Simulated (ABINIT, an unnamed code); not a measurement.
# GaP (F-43m): elastic constants by linear response, part 2 of 4

How stiff is GaP (F-43m), and how do its ions respond?

ABINIT 10.8.3; DFT LDA, scalar-relativistic, plane waves, PseudoDojo norm-conserving pseudopotentials.

So far, gap on the k-mesh (eV): step 2 (a first look) 1.50; step 5 (empty bands) 1.44. The relaxed cell has a = 5.388 Å (conventional setting).

## Step 6: Linear response at Γ

The derivative of the wavefunctions by k comes first, since the response to a field is built on it; then the field and the displacements that symmetry doesn't supply are solved at q = 0. Strain perturbations add the elastic and piezoelectric tensors.

It reads the wavefunctions written in step 4.

Contents of dfpt_gamma.abi:

```
ndtset 2

# common to the responses
getwfk_filepath "gso_WFK"
kptopt 2
nqpt 1
qpt 0.0 0.0 0.0
asr 0
chneut 0

# d/dk
rfelfd1 2
rfdir1 1 1 1
iscf1 -3
tolwfr1 1.0d-20

# displacements, field, strain
rfphon2 1
rfatpol2 1 2
rfdir2 1 1 1
rfelfd2 3
getddk2 1
rfstrs2 3
tolvrs2 1.0d-10
prtwf2 0

# basis, mesh and filling
ecut 44.0
ecutsm 3.0
ngkpt 6 6 6
nshiftk 4
shiftk 
    0.5 0.5 0.5
    0.5 0.0 0.0
    0.0 0.5 0.0
    0.0 0.0 0.5
istwfk *1
occopt 1
nband 9
nstep 100
diemac 9.0
prtebands 0
prtgsr 0
useylm 1

# cell and atoms
acell 3*1.0 Angstrom
rprim 
    0.0 2.693798981 2.693798981
    2.693798981 0.0 2.693798981
    2.693798981 2.693798981 0.0
ntypat 2
znucl 31 15
natom 2
typat 1 2
xred 
    0.0 0.0 0.0
    0.25 0.25 0.25
pp_dirpath "./pseudo"
pseudos "Ga.upf, P.upf"
```

The run is started by

```bash
$ OMP_NUM_THREADS=1 mpirun -n 4 abinit dfpt_gamma.abi > dfpt_gamma.log
```

Numbers of over 12 decimals in the logs are rounded to 6 here.

dfpt_gamma.abo, the main output file:

```text
[banners, grids, parts of the stress and lines that vanish by symmetry left out]
- input  file    -> dfpt_gamma.abi
- output file    -> dfpt_gamma.abo
- root for input  files -> dfpt_gammai
[...]
DATASET    1 : space group F-4 3 m (#216); Bravais cF (face-center cubic)
[...]
nfft =       91125          nkpt =         432
[...]
DATASET    2 : space group F-4 3 m (#216); Bravais cF (face-center cubic)
[...]
nfft =       91125          nkpt =         432
[...]
== DATASET  1 ==================================================================
[...]
cutoff_energies: {ecut:  44.0, pawecutdg:  -1.0, }
[...]
- 15.00000   5.00000  180309                  znucl, zion, pspdat
[...]
Perturbation : derivative vs k along direction   1
[...]
-ETOT  1  -42.835289024976     -4.284E+01 1.365E+00 0.000E+00
 ETOT  2  -42.990511359448     -1.552E-01 7.383E-02 0.000E+00
 ETOT  3  -42.993910862990     -3.400E-03 5.103E-03 0.000E+00
 ETOT  4  -42.994081776838     -1.709E-04 6.353E-04 0.000E+00
 ETOT  5  -42.994093998399     -1.222E-05 5.553E-05 0.000E+00
[...]
At SCF step   22   max residual=  9.99E-21 < tolwfr=  1.00E-20 =>converged.
[...]
Perturbation : derivative vs k along direction   2
[...]
-ETOT  1  -42.835289024677     -4.284E+01 1.365E+00 0.000E+00
[...]
At SCF step   22   max residual=  9.99E-21 < tolwfr=  1.00E-20 =>converged.
[...]
Perturbation : derivative vs k along direction   3
[...]
-ETOT  1  -42.835289024380     -4.284E+01 1.365E+00 0.000E+00
[...]
At SCF step   22   max residual=  1.00E-20 < tolwfr=  1.00E-20 =>converged.
[...]
1        1       1.8447651065   -0.0000000000
     1        2       0.9223825533   -0.0000000000
     1        3       0.9223825532    0.0000000000
     2        1       0.9223825533   -0.0000000000
     2        2       1.8447651065   -0.0000000000
     2        3       0.9223825532   -0.0000000000
     3        1       0.9223825532    0.0000000000
     3        2       0.9223825532   -0.0000000000
     3        3       1.8447651065   -0.0000000000
[...]
== DATASET  2 ==================================================================
[...]
cutoff_energies: {ecut:  44.0, pawecutdg:  -1.0, }
[...]
Perturbation : displacement of atom   1   along direction   1
[...]
-ETOT  1   23.818732865071     -3.102E+04 3.377E+01 1.292E+02
[...]
At SCF step   11       vres2   =  3.70E-11 < tolvrs=  1.00E-10 =>converged.
[...]
Perturbation : displacement of atom   2   along direction   1
[...]
-ETOT  1   6.141401     -1.808E+02 2.118E+00 1.088E+03
[...]
At SCF step   10       vres2   =  3.38E-11 < tolvrs=  1.00E-10 =>converged.
[...]
Perturbation : homogeneous electric field along direction   1
[...]
-ETOT  1  -220.18508033483     -2.202E+02 5.987E+01 5.895E+04
[...]
At SCF step   12       vres2   =  4.05E-11 < tolvrs=  1.00E-10 =>converged.
[...]
-ETOT  1   16.387303512079     -1.600E+02 1.535E+00 4.543E+04
[...]
At SCF step   11       vres2   =  9.17E-11 < tolvrs=  1.00E-10 =>converged.
[...]
-ETOT  1   16.384150553436     -1.600E+02 1.535E+00 4.542E+04
[...]
-ETOT  1   16.386638280100     -1.600E+02 1.606E+00 4.543E+04
[...]
-ETOT  1   3.922827     -1.045E+02 3.488E-01 1.585E+04
[...]
-ETOT  1   3.923219     -1.045E+02 3.488E-01 1.585E+04
[...]
At SCF step   10       vres2   =  1.56E-11 < tolvrs=  1.00E-10 =>converged.
[...]
-ETOT  1   3.922948     -1.045E+02 3.488E-01 1.585E+04
[...]
ETOT  9  0.863693     -1.674E-10 3.393E-10 4.155E-09
 ETOT 10  0.863693     -9.408E-12 1.831E-11 1.460E-11
 At SCF step   10       vres2   =  1.46E-11 < tolvrs=  1.00E-10 =>converged.
[...]
Dielectric tensor, in cartesian coordinates,
[...]
1    4   1    4        10.7631662317        -0.0000000000
   1    4   2    4         0.0000000000        -0.0000000000
   1    4   3    4         0.0000000000        -0.0000000000
   2    4   1    4         0.0000000000        -0.0000000000
   2    4   2    4        10.7631662317        -0.0000000000
   2    4   3    4         0.0000000000        -0.0000000000
   3    4   1    4         0.0000000000        -0.0000000000
   3    4   2    4         0.0000000000        -0.0000000000
   3    4   3    4        10.7631662317        -0.0000000000
  Effective charges, in cartesian coordinates,
[...]
1    1   1    4         2.0463849615         0.0000000000
   2    1   1    4        -0.0000000000         0.0000000000
   3    1   1    4         0.0000000000         0.0000000000
   1    2   1    4        -2.0550101896         0.0000000000
   2    2   1    4        -0.0000000000         0.0000000000
[...]
Effective charges, in cartesian coordinates,
[...]
Rigid-atom elastic tensor , in cartesian coordinates,
[...]
Rigid-atom proper piezoelectric tensor, in cartesian coordinates,
[...]
2    4   2    6        -0.0135123695         0.0000000000
   2    4   3    6         0.0000000000         0.0000000000
   3    4   1    5         0.0000000000         0.0000000000
   3    4   2    5        -0.0000000000         0.0000000000
   3    4   3    5         0.0000000000         0.0000000000
   3    4   1    6         0.0000000000         0.0000000000
   3    4   2    6         0.0000000000         0.0000000000
   3    4   3    6        -0.0135123691         0.0000000000
  Phonon wavevector (reduced coordinates) :  0.00000  0.00000  0.00000
 Phonon energies in Hartree :
[...]
Phonon frequencies in cm-1    :
-  8.431600E-01  8.431601E-01  8.431603E-01  3.651007E+02  3.651007E+02
-  3.651007E+02
  Phonon at Gamma, with non-analyticity in the
[...]
Phonon energies in Hartree :
[...]
Phonon frequencies in cm-1    :
-  8.431600E-01  8.431601E-01  8.859382E-01  3.651007E+02  3.651007E+02
-  3.953046E+02
  Phonon at Gamma, with non-analyticity in the
[...]
Phonon energies in Hartree :
[...]
Phonon frequencies in cm-1    :
-  8.431600E-01  8.431603E-01  8.859380E-01  3.651007E+02  3.651007E+02
-  3.953046E+02
  Phonon at Gamma, with non-analyticity in the
[...]
Phonon energies in Hartree :
[...]
Phonon frequencies in cm-1    :
-  8.431601E-01  8.431603E-01  8.859380E-01  3.651007E+02  3.651007E+02
-  3.953046E+02
[...]
fcart2     0.0000000000E+00  0.0000000000E+00  0.0000000000E+00
           strten2     0.0000000000E+00  0.0000000000E+00  0.0000000000E+00
================================================================================
```

This step gave:

```yaml
miss_of_the_charge_sum_rule: 0.008625 e
largest_acoustic_frequency_at_the_zone_centre_before_the_sum_rule: 0.84 cm⁻¹
highest_optical_zone_centre_mode_no_lo_to_term: 365.1 cm⁻¹
lowest_optical_zone_centre_mode: 365.1 cm⁻¹
mean_high_frequency_dielectric_constant: 10.76
largest_born_charge_in_size_third_of_the_trace: 2.055 e
```

Born charge (rows field, columns displacement), before the sum rule (e), principal values of the symmetric part by kind of site:

| atom | atoms with these values | low | middle | high | mean |
| --- | --- | --- | --- | --- | --- |
| Ga1 | 1 | 2.05 | 2.05 | 2.05 | 2.05 |
| P2 | 1 | -2.06 | -2.06 | -2.06 | -2.06 |

In full for P2:

```
-2.06  0.00  0.00
 0.00 -2.06  0.00
 0.00  0.00 -2.06
```

High-frequency dielectric tensor:

```
10.76  0.00  0.00
 0.00 10.76  0.00
 0.00  0.00 10.76
```

The acoustic modes at Γ come out as far as 0.8 cm⁻¹ from zero, where they should vanish, a small numerical error; the Born charges miss their sum rule by 0.0086 e, which is good.

## Step 7: Zone-centre analysis

anaddb reads the merged derivatives, imposes the acoustic sum rule and charge neutrality, and adds the LO-TO term along chosen directions. Relaxed-ion constants follow from the clamped ones, the internal strain and the force constants.

Contents of anaddb.abi:

```
ddb_filepath "gamma_DDB"
output_file "anaddb.abo"
outdata_prefix "anaddb"
asr 1
chneut 1
enunit 2
eivec 1
nph1l 1
qph1l 0.0 0.0 0.0 1.0
dieflag 3
nph2l 3
qph2l 
    1.0 0.0 0.0 0.0
    0.0 0.0 1.0 0.0
    1.0 1.0 1.0 0.0
elaflag 3
instrflag 1
piezoflag 3
```

Contents of mrgddb.in:

```
gamma_DDB
merged
2
dfpt_gammao_DS2_DDB
gso_DDB
```

The run is started by

```bash
$ mrgddb < mrgddb.in > mrgddb.log
$ OMP_NUM_THREADS=1 anaddb anaddb.abi > anaddb.log
```

anaddb.abo, the main output file:

```text
[banners, grids, parts of the stress and lines that vanish by symmetry left out]
-outvars_anaddb: echo values of input variables ----------------------

 Flags :
[...]
Dielectric Tensor and Effective Charges
[...]
Effective charge tensors after
[...]
Phonon wavevector (reduced coordinates) :  0.00000  0.00000  0.00000
 Phonon energies in Hartree :
[...]
Phonon energies in meV     :
-  0.000000E+00  0.000000E+00  0.000000E+00  4.526667E+01  4.526667E+01
-  4.526667E+01
 Phonon frequencies in cm-1    :
-  0.000000E+00  0.000000E+00  0.000000E+00  3.651003E+02  3.651003E+02
-  3.651003E+02
 Phonon frequencies in Thz     :
-  0.000000E+00  0.000000E+00  0.000000E+00  1.094543E+01  1.094543E+01
-  1.094543E+01
 Phonon energies in Kelvin  :
-  0.000000E+00  0.000000E+00  0.000000E+00  5.252979E+02  5.252979E+02
-  5.252979E+02
[...]
-  1  0.00000000E+00  2.21057574E-07 -2.33406095E-03
-     0.00000000E+00  0.00000000E+00  0.00000000E+00
-  2  0.00000000E+00  2.21057577E-07 -2.33406098E-03
-     0.00000000E+00  0.00000000E+00  0.00000000E+00
[...]
-  1  0.00000000E+00 -2.33406095E-03 -2.21057574E-07
-     0.00000000E+00  0.00000000E+00  0.00000000E+00
-  2  0.00000000E+00 -2.33406098E-03 -2.21057577E-07
-     0.00000000E+00  0.00000000E+00  0.00000000E+00
[...]
-  1  2.33406096E-03  0.00000000E+00  0.00000000E+00
-     0.00000000E+00  0.00000000E+00  0.00000000E+00
-  2  2.33406099E-03  0.00000000E+00  0.00000000E+00
-     0.00000000E+00  0.00000000E+00  0.00000000E+00
[...]
-  1  0.00000000E+00  0.00000000E+00  1.55568314E-03
-     0.00000000E+00  0.00000000E+00  0.00000000E+00
-  2  0.00000000E+00  0.00000000E+00 -3.50189604E-03
-     0.00000000E+00  0.00000000E+00  0.00000000E+00
[...]
-  1  2.56852908E-07 -1.55568312E-03  0.00000000E+00
-     0.00000000E+00  0.00000000E+00  0.00000000E+00
-  2 -5.78184693E-07  3.50189599E-03  0.00000000E+00
-     0.00000000E+00  0.00000000E+00  0.00000000E+00
[...]
-  1  1.55568312E-03  2.56852908E-07  0.00000000E+00
-     0.00000000E+00  0.00000000E+00  0.00000000E+00
-  2 -3.50189599E-03 -5.78184693E-07  0.00000000E+00
-     0.00000000E+00  0.00000000E+00  0.00000000E+00
[...]
-     1         -0.000000    -0.000000     0.000000     0.000000
-     2         -0.000000     0.000000     0.000000     0.000000
-     3         -0.000000    -0.000000     0.000000     0.000000
-     4         -0.000000     0.000000     2.706641     2.706641
-     5          0.000447    -2.706641     0.000000     2.706641
-     6          2.706641     0.000447     0.000000     2.706641
[...]
-   1     Real    0.0000E+00  0.0000E+00  0.0000E+00  0.0000E+00  0.0000E+00  0.0000E+00  0.0000E+00
[...]
-   2     Real    0.0000E+00  0.0000E+00  0.0000E+00  0.0000E+00  0.0000E+00  0.0000E+00  0.0000E+00
[...]
-   3     Real    0.0000E+00  0.0000E+00  0.0000E+00  0.0000E+00  0.0000E+00  0.0000E+00  0.0000E+00
[...]
-   4     Real    0.0000E+00  0.0000E+00  1.0757E-04  0.0000E+00  0.0000E+00  0.0000E+00  1.0757E-04
[...]
-   5     Real    2.9323E-12  1.0757E-04  0.0000E+00 -1.7760E-08  0.0000E+00  0.0000E+00  1.0757E-04
[...]
-   6     Real    1.0757E-04  2.9323E-12  0.0000E+00  1.7760E-08  0.0000E+00  0.0000E+00  1.0757E-04
[...]
Phonon at Gamma, with non-analyticity in the
[...]
Phonon energies in Hartree :
[...]
Phonon energies in meV     :
-  0.000000E+00  0.000000E+00  0.000000E+00  4.526667E+01  4.526667E+01
-  4.900565E+01
 Phonon frequencies in cm-1    :
-  0.000000E+00  0.000000E+00  0.000000E+00  3.651003E+02  3.651003E+02
-  3.952572E+02
 Phonon frequencies in Thz     :
-  0.000000E+00  0.000000E+00  0.000000E+00  1.094543E+01  1.094543E+01
-  1.184951E+01
 Phonon energies in Kelvin  :
-  0.000000E+00  0.000000E+00  0.000000E+00  5.252979E+02  5.252979E+02
-  5.686870E+02
[...]
-  1  0.00000000E+00  2.20893701E-07 -2.33406095E-03
-     0.00000000E+00  0.00000000E+00  0.00000000E+00
-  2  0.00000000E+00  2.20893704E-07 -2.33406098E-03
-     0.00000000E+00  0.00000000E+00  0.00000000E+00
[...]
Phonon at Gamma, with non-analyticity in the
[...]
Phonon energies in Hartree :
[...]
Phonon energies in meV     :
-  0.000000E+00  0.000000E+00  0.000000E+00  4.526667E+01  4.526667E+01
-  4.900565E+01
 Phonon frequencies in cm-1    :
-  0.000000E+00  0.000000E+00  0.000000E+00  3.651003E+02  3.651003E+02
-  3.952572E+02
 Phonon frequencies in Thz     :
-  0.000000E+00  0.000000E+00  0.000000E+00  1.094543E+01  1.094543E+01
-  1.184951E+01
 Phonon energies in Kelvin  :
-  0.000000E+00  0.000000E+00  0.000000E+00  5.252979E+02  5.252979E+02
-  5.686870E+02
[...]
Phonon at Gamma, with non-analyticity in the
[...]
Phonon energies in Hartree :
[...]
Phonon energies in meV     :
-  0.000000E+00  0.000000E+00  0.000000E+00  4.526667E+01  4.526667E+01
-  4.900565E+01
 Phonon frequencies in cm-1    :
-  0.000000E+00  0.000000E+00  0.000000E+00  3.651003E+02  3.651003E+02
-  3.952572E+02
 Phonon frequencies in Thz     :
-  0.000000E+00  0.000000E+00  0.000000E+00  1.094543E+01  1.094543E+01
-  1.184951E+01
 Phonon energies in Kelvin  :
-  0.000000E+00  0.000000E+00  0.000000E+00  5.252979E+02  5.252979E+02
-  5.686870E+02
[...]
-  1  0.00000000E+00  2.33406096E-03  0.00000000E+00
-     0.00000000E+00  0.00000000E+00  0.00000000E+00
-  2  0.00000000E+00  2.33406099E-03  0.00000000E+00
-     0.00000000E+00  0.00000000E+00  0.00000000E+00
[...]
-  1  2.33406096E-03  0.00000000E+00  0.00000000E+00
-     0.00000000E+00  0.00000000E+00  0.00000000E+00
-  2  2.33406099E-03  0.00000000E+00  0.00000000E+00
-     0.00000000E+00  0.00000000E+00  0.00000000E+00
[...]
-  1  2.30297673E-04  9.66653945E-04 -1.19695162E-03
-     0.00000000E+00  0.00000000E+00  0.00000000E+00
-  2 -5.18407950E-04 -2.17597114E-03  2.69437909E-03
-     0.00000000E+00  0.00000000E+00  0.00000000E+00
[...]
-  1  1.24915825E-03 -8.24022763E-04 -4.25135492E-04
-     0.00000000E+00  0.00000000E+00  0.00000000E+00
-  2 -2.81189801E-03  1.85490346E-03  9.56994552E-04
-     0.00000000E+00  0.00000000E+00  0.00000000E+00
[...]
Direction                     Dielectric constant
[...]
Elastic Tensor (clamped ion) (unit:10^2GP):
[...]
Elastic Tensor (relaxed ion) (unit:10^2GP):
[...]
Calculation of the tensor related to piezoelectric effetc
[...]
Proper piezoelectric constants (clamped ion) (unit:c/m^2)
[...]
Increase cutoff energy or k-points sampling.
[...]
Proper piezoelectric constants (relaxed ion) (unit:c/m^2)
[...]
0.00000000     -0.12676015     -0.00000000
     -0.00000000     -0.00000000     -0.12676012
-
```

Read from the output:

```
mean static dielectric constant      : 12.61
highest mode moved by the LO-TO term : 395.3 cm⁻¹
```

No LO-TO term; unit eigenvectors of the mass-weighted matrix, from anaddb's displacements. The modes at Γ (shares of kinetic energy by element, %):

| mode | frequency (cm⁻¹) | symmetry | Ga % | P % |
| --- | --- | --- | --- | --- |
| 1 | 0.0 | acoustic | 69 | 31 |
| 2 | 0.0 | acoustic | 69 | 31 |
| 3 | 0.0 | acoustic | 69 | 31 |
| 4 | 365.1 | T2 | 31 | 69 |
| 5 | 365.1 | T2 | 31 | 69 |
| 6 | 365.1 | T2 | 31 | 69 |

Displacements in mode 5 (365.1 cm⁻¹), the largest set to 1:
```
Ga1  0.00 -0.44  0.00
P2   0.00  1.00  0.00
```

Trace of the oscillator strength, degenerate modes summed. Infrared lines, with heights relative to the strongest:

| position (cm⁻¹) | lines merged | IR intensity, relative |
| --- | --- | --- |
| 365 | 3 | 100 |

Static dielectric tensor (ions relaxed, fixed cell):

```
12.61  0.00  0.00
 0.00 12.61  0.00
 0.00  0.00 12.61
```

C, clamped ions (GPa):

```
142.4  63.7  63.7   0.0   0.0   0.0
 63.7 142.4  63.7   0.0   0.0   0.0
 63.7  63.7 142.4   0.0   0.0   0.0
  0.0   0.0   0.0  96.3   0.0   0.0
  0.0   0.0   0.0   0.0  96.3   0.0
  0.0   0.0   0.0   0.0   0.0  96.3
```

C, relaxed ions (GPa):

```
142.4  63.7  63.7   0.0   0.0   0.0
 63.7 142.4  63.7   0.0   0.0   0.0
 63.7  63.7 142.4   0.0   0.0   0.0
  0.0   0.0   0.0  70.8   0.0   0.0
  0.0   0.0   0.0   0.0  70.8   0.0
  0.0   0.0   0.0   0.0   0.0  70.8
```

Piezoelectric e, clamped ions (C/m²). Tensor:

| field along | xx | yy | zz | yz | xz | xy |
| --- | --- | --- | --- | --- | --- | --- |
| x | 0 | 0 | 0 | -0.7731 | 0 | 0 |
| y | 0 | 0 | 0 | 0 | -0.7731 | 0 |
| z | 0 | 0 | 0 | 0 | 0 | -0.7731 |

Piezoelectric e, relaxed ions (C/m²). Tensor:

| field along | xx | yy | zz | yz | xz | xy |
| --- | --- | --- | --- | --- | --- | --- |
| x | 0 | 0 | 0 | -0.1268 | 0 | 0 |
| y | 0 | 0 | 0 | 0 | -0.1268 | 0 |
| z | 0 | 0 | 0 | 0 | 0 | -0.1268 |

The rule moves no optical mode by more than 0.1 cm⁻¹.

(Part 2 of 4 ends here.)

[Host names and launcher messages were left out of these logs when they were recorded.]

[Logs are printed without paths, hosts, clocks, repeated set-up lines and the standing remarks that a program may print on its own settings, such as how far it seeks lower states.]

[Hosts, paths, dates, database ids (printed as entryN), source tags and the programs' standing remarks are cut or masked in the printed files.]
